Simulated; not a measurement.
# The vacancy V_F (site 2) in YF3 (Pnma) at charge 0, part 2 of 2

One charge state (0) of a vacancy in YF3 (Pnma), run in a cell of 64 host atoms with 1 F taken out.

Plane-wave PAW DFT, PBEsol; relaxation and single points of a defect supercell.

So far: Set-up; Geometry, PBEsol.

**3. Levels and charges at this geometry**

Level of this step: plane-wave PAW DFT, PBEsol; single point of a neutral defect supercell on the structure relaxed with PBEsol.

The relaxed structure is kept and the sampling changed to a 2×2×2 shifted mesh. This run also reports how far each state near the gap is spread, and the spin density at the nuclei.

The sampling is now a 2×2×2 shifted mesh.

q0_M1.point/input.yaml

```yaml
crystal:
  checkpoint: "../q0_M1.relax.run"
  host: checkpoint
basis:
  ecutwfc: 420
  xc_grid: 2
hamiltonian:
  xc: pbesol
kpoints:
  mp_grid: { grid: [2, 2, 2], shift: [0.5, 0.5, 0.5] }
magnetization:
  spin_polarized: true
  initial_magnetization: 1
  spin_locking: { lock_magnetization: hard }
scf:
  occupations: { method: fermi_dirac, width: 0.01 }
  max_iter: 100
output:
  forces: true
  eigenvalues: true
  charged_corrections:
    epsilon: [2.82, 2.74, 2.68]
    static_epsilon: [10.04, 9.91, 15.72]
    defect_position: [0.614101, 0.449042, 0.689005]
  eigenstates: { localisation: true }
  populations: true
  efg: {}
checkpoint:
  read: "../q0_M1.relax.run"
  write: "../q0_M1.point.run"
  compress: false
  write_wavefunctions: false
  write_every: 100000
```

Launch:

```console
$ dft run input.yaml --threads 4 --pin off --max-ram 7536MiB --backend cpu --events-out ev --progress --plain --runs-dir out
```

Numbers of over 12 decimals in the logs are rounded to 6 here.

The program printed:

```text
[...]
crystal.checkpoint: the structure is that of <dir>, a `relax` run, at its step 5: its result, under pbesol at a charge of 0 e; 63 atoms read, 0 with a starting moment; crystal.structure_sha256 for this input is
Y: output.efg is read without spin–orbit coupling, which moves field gradients at and beside such atoms by some per cent and up to a factor of two; PAW files take it under magnetization.noncollinear and magnetization.spin_orbit
[...]
Crystal: 63 atoms, lattice volume = 756.720 Å³
Basis set: ecut = 420 eV, 14795 PW (Γ), exchange–correlation on 128×128×120 points (8 copies of the dense FFT grid, shifted against one another)
Bands: 316, of which v1, the nominal top of the filled ones, is band 253 counted from 1 (252 counted from 0)
Symmetry: 1 space group operations
[...]
k-points: 4 of 8 (time reversal used)
[...]
Stability of the state it starts from, as read at its close in the collinear treatment: not read negative (Ritz values of 1 − χ₀K, real part plus size of imaginary part, from 1.1 to 1.6, by its mixing steps under no symmetry); [...]
Starting moments: Σ|m| = 1 μB on 63 of 63 sites; this step starts from the density that it was given
[...]
iter 1 solved again at ethr=3.83e-8 eV; its pass at ethr=3.10e-3 eV (dr2=1.94e-4 eV) is discarded
[...]
SCF iter   5: F=-98470.137585 eV  HF=-98470.137585 eV  |F-HF|=2.91e-11  |Δ(HF+E_count)|=  5.38e-10  Δρ=2.57e-7 (↑2.44e-7 ↓2.57e-7)  dr2=1.54e-9  dr2_m=6.83e-11  M=1.000 μB ∫|m|=1.018 μB  ethr=2.41e-12  ⟨swp⟩=2.5  Hψ=4584  notcnv=0
SCF 1 converged in 5 iterations: F = -98470.137585 eV  dr2 = 1.54e-9
[...]
SCF converged after 5 iterations
Magnetization: 1.0000 μB (253.0000 up, 252.0000 down)
Absolute magnetization: 1.0198 μB (∫|ρ↑−ρ↓|, with the PAW one-centre terms)
[...]
Per-site moments (μB) at R_I (Å): [(0.000210699, 0.941451), (0.000492084, 0.938743), (0.00010208, 0.940661), [... 60 left out ...]
Free energy (F): -98470.137585 eV
[...]
Internal energy: -98470.137585 eV  (E = F + TS)
E sigma→0 (E₀):  -98470.137585 eV
Fermi energy:    11.595672 (↑ 12.131633, ↓ 8.837582) eV
[...]
--- Forces (eV/Å), atoms counted from 1 ---
  atom   1  Y     -0.00117664     0.00053942    -0.00217139
  atom   2  Y      0.00040858     0.00060465    -0.00105937
  [... 19 atoms left out ...]
  atom  22  F     -0.00053951    -0.00170763     0.00254328
  [... 5 atoms left out ...]
  atom  28  F     -0.00094519    -0.00123856     0.00252330
  [... 7 atoms left out ...]
  atom  36  Y      0.00175713     0.00006343     0.00132885
  atom  37  Y      0.00075749     0.00103394    -0.00166430
  [... 2 atoms left out ...]
  atom  40  Y     -0.00151142    -0.00013861    -0.00409549
  [... 1 atom left out ...]
  atom  42  F      0.00108702    -0.00152713     0.00248981
  [... 4 atoms left out ...]
  atom  47  F      0.00141594    -0.00010853    -0.00039627
  [... 2 atoms left out ...]
  atom  50  F     -0.00017702    -0.00041572     0.00041959
  atom  51  F      0.00004359     0.00051329     0.00026977
  [... 7 atoms left out ...]
  atom  59  F     -0.00005931     0.00019495    -0.00063201
  [... 4 atoms left out ...]
  max |Σ_I F_I| component: 3.35e-6 eV/Å
--- PAW observables at the nuclei: V_zz in 10²¹ V/m², potentials from the cell's mean, atoms counted from 1 ---
  [... 42 lines on atoms farther from the defect left out ...]
  atom  22  F  V_zz =    -5.581685   η = 0.5645   by run symmetry: allowed
            electrostatic potential = -739.917572 V   contact ρ = 3109.076015 e/Å³   contact ρ_s (e/Å³): all electrons +0.136301, valence +0.158603
  [... 10 lines on atoms farther from the defect left out ...]
  atom  28  F  V_zz =    -4.705940   η = 0.6065   by run symmetry: allowed
[...]
atom  36  Y  V_zz =    +6.226300   η = 0.6095   by run symmetry: allowed
[...]
atom  37  Y  V_zz =    -7.574482   η = 0.9246   by run symmetry: allowed
[...]
atom  40  Y  V_zz =    +6.309041   η = 0.7273   by run symmetry: allowed
[...]
atom  42  F  V_zz =    -5.282154   η = 0.6070   by run symmetry: allowed
[...]
atom  47  F  V_zz =    -5.517077   η = 0.4263   by run symmetry: allowed
[...]
atom  50  F  V_zz =    -5.688444   η = 0.2958   by run symmetry: allowed
[...]
atom  51  F  V_zz =    -5.325317   η = 0.4497   by run symmetry: allowed
[...]
atom  59  F  V_zz =    -5.093648   η = 0.3796   by run symmetry: allowed
[...]
--- Band table (eV; the first three rows and the last of 8) ---
[...]
[... further k-points left out ...]
--- Löwdin populations: 63 sites ---
  site symbol       q [e]    m [muB]
     0      Y      9.6298     0.0030
     1      Y      9.6283     0.0031
  [... 19 atoms left out ...]
    21      F      7.4419     0.0055
  [... 5 atoms left out ...]
    27      F      7.4215     0.0059
  [... 7 atoms left out ...]
    35      Y      9.7609     0.2857
    36      Y      9.7480     0.2626
  [... 2 atoms left out ...]
    39      Y      9.7484     0.2665
  [... 1 atom left out ...]
    41      F      7.4140     0.0038
  [... 4 atoms left out ...]
    46      F      7.4130     0.0031
  [... 2 atoms left out ...]
    49      F      7.4439     0.0033
    50      F      7.4431     0.0033
  [... 7 atoms left out ...]
    58      F      7.4199     0.0055
  [... 4 atoms left out ...]
  spilling = 0.002811 (of n_electrons = 505.000000)
```

The job ended after 2.1 min (4 threads of Arm Neoverse V2, shared host; peak memory 4.7 GiB; 8.3 min of CPU time).

In the SCF lines HF is the Harris–Foulkes energy and dr2 the Hartree energy of the density residual, in eV; the loop may stop once dr2 is under the threshold and the program's other checks hold. Hψ counts applications of the Hamiltonian.

Under PBEsol at a 2×2×2 shifted mesh the largest force component on this structure is 0.00 eV/Å.

States next to the filling edge at the first k-point, on the run's own zero (eigenstates.tsv). The participation number counts the atoms that a state is spread over, of 63; bands count from 0.

```csv
spin,band,energy (eV),occupation,participation,largest share on,share
down,246,5.323,1.00,29.2,F14,0.08
down,247,5.334,1.00,24.9,F27,0.09
down,248,5.349,1.00,18.6,F54,0.13
down,249,5.369,1.00,26.9,F18,0.09
down,250,5.380,1.00,28.6,F21,0.07
down,251,5.393,1.00,26.8,F49,0.11
down,252,12.243,0.00,8.7,Y36,0.19
down,253,13.454,0.00,28.9,Y3,0.07
down,254,13.484,0.00,26.5,Y37,0.09
down,255,13.509,0.00,27.2,Y4,0.08
down,256,13.524,0.00,24.5,Y35,0.12
up,247,5.333,1.00,24.0,F27,0.10
up,248,5.345,1.00,18.6,F54,0.12
up,249,5.365,1.00,25.6,F18,0.10
up,250,5.379,1.00,28.9,F21,0.06
up,251,5.391,1.00,27.4,F49,0.10
up,252,10.946,1.00,8.6,Y36,0.19
up,253,13.311,0.00,12.6,Y37,0.22
up,254,13.437,0.00,22.9,Y38,0.11
up,255,13.458,0.00,26.4,Y39,0.08
up,256,13.494,0.00,26.3,Y1,0.10
up,257,13.540,0.00,29.1,Y2,0.08
```

Under PBEsol at the first k-point of a 2×2×2 shifted mesh, the highest filled state is spin up, spread over 9 of 63 atoms, and the lowest empty one, 1.30 eV above it, is spin down, spread over 9 of 63 atoms.

Löwdin populations of the atoms near the centre, and their excess over far atoms of the same element, which can also hold differences between inequivalent host sites (the log counts sites from 0):

```csv
atom,distance from the centre (Å),electrons,excess
Y40,2.28,9.748,0.121
Y36,2.29,9.761,0.134
Y37,2.30,9.748,0.121
F47,2.44,7.413,-0.017
F28,2.52,7.421,-0.008
F22,2.53,7.442,0.012
F59,2.53,7.420,-0.010
F42,2.53,7.414,-0.016
```

The largest moments in the atoms' spheres: Y36 0.07, Y40 0.06, Y37 0.05, F22 0.01, F28 0.01, F59 0.01 μB.

Contact couplings A = (2/3) μ0 ge μB gN μN ρs / (2S h), for each element's most abundant magnetic isotope:

```csv
atom,isotope,distance from the centre (Å),contact spin density (e/Å³),A (MHz)
F22,19F,2.53,0.136,85.0
F28,19F,2.52,0.130,80.8
F59,19F,2.53,0.118,73.7
F47,19F,2.44,0.0965,60.2
F50,19F,2.74,0.0859,53.6
F42,19F,2.53,0.0796,49.6
Y36,89Y,2.29,1.50,-48.7
Y40,89Y,2.28,1.44,-46.9
Y37,89Y,2.30,1.41,-46.1
F18,19F,4.32,0.0601,37.5
```

From the caveats of place-levels on the PBEsol run of this state at a 2×2×2 shifted mesh, each cut to its opening words:

- charge 0 (1 μB): flagged: stability check not made

**4. Outcome**

```
charge                                                                 : 0
total moment                                                           : 1.00 μB, locked in the input
energy gained in the first finished relaxation of this state as set up : 0.62 eV, from the randomly displaced start
largest displacement from the ideal sites                              : 0.07 Å
atoms nearest to the centre                                            : Y 2.28, Y 2.29, Y 2.30, F 2.44, F 2.52, F 2.53, F 2.53, F 2.53 Å
highest filled state at the first k-point                              : spin up, spread over 9 of 63 atoms
lowest empty state at the first k-point                                : 1.30 eV above it, spin down, spread over 9 of 63 atoms
largest contact hyperfine coupling                                     : 85 MHz (19F, F22)
```

In words: At charge 0 the cell relaxes by 0.62 eV from its start (a figure that depends in part on that start) in its first finished relaxation; after the last one (PBEsol) atoms stand up to 0.07 Å from the ideal sites; at the first k-point the highest filled state is spread over 9 of 63 atoms and the lowest empty one lies 1.30 eV above it. place-levels (PBEsol) holds charge 0 at 1 μB, and puts (+1/0) at 5.76 eV and (0/−1) at 6.56 eV above the valence top, with a gap of 7.89 eV. The energy fell by 0.615 eV from the randomly displaced start; against the sites as typed, F47 ends farthest off, by 0.07 Å, once the mean shift is taken out. Limits: the images are only 8.7 Å apart; PBEsol makes the gap too small and tends to spread out bound carriers.

[Logs are printed without paths, hosts, clocks, repeated set-up lines and the standing remarks that a program may print on its own settings, such as how far it seeks lower states.]

[Hosts, paths, dates, database ids (printed as entryN), source tags and the programs' standing remarks are cut or masked in the printed files.]

[A defect's name tells the site on which it was built; relaxed atoms can leave that site.]

[For some hosts the program warned that the k-mesh of the response run may be too coarse for force constants and the static dielectric constant; such warnings are not shown here.]
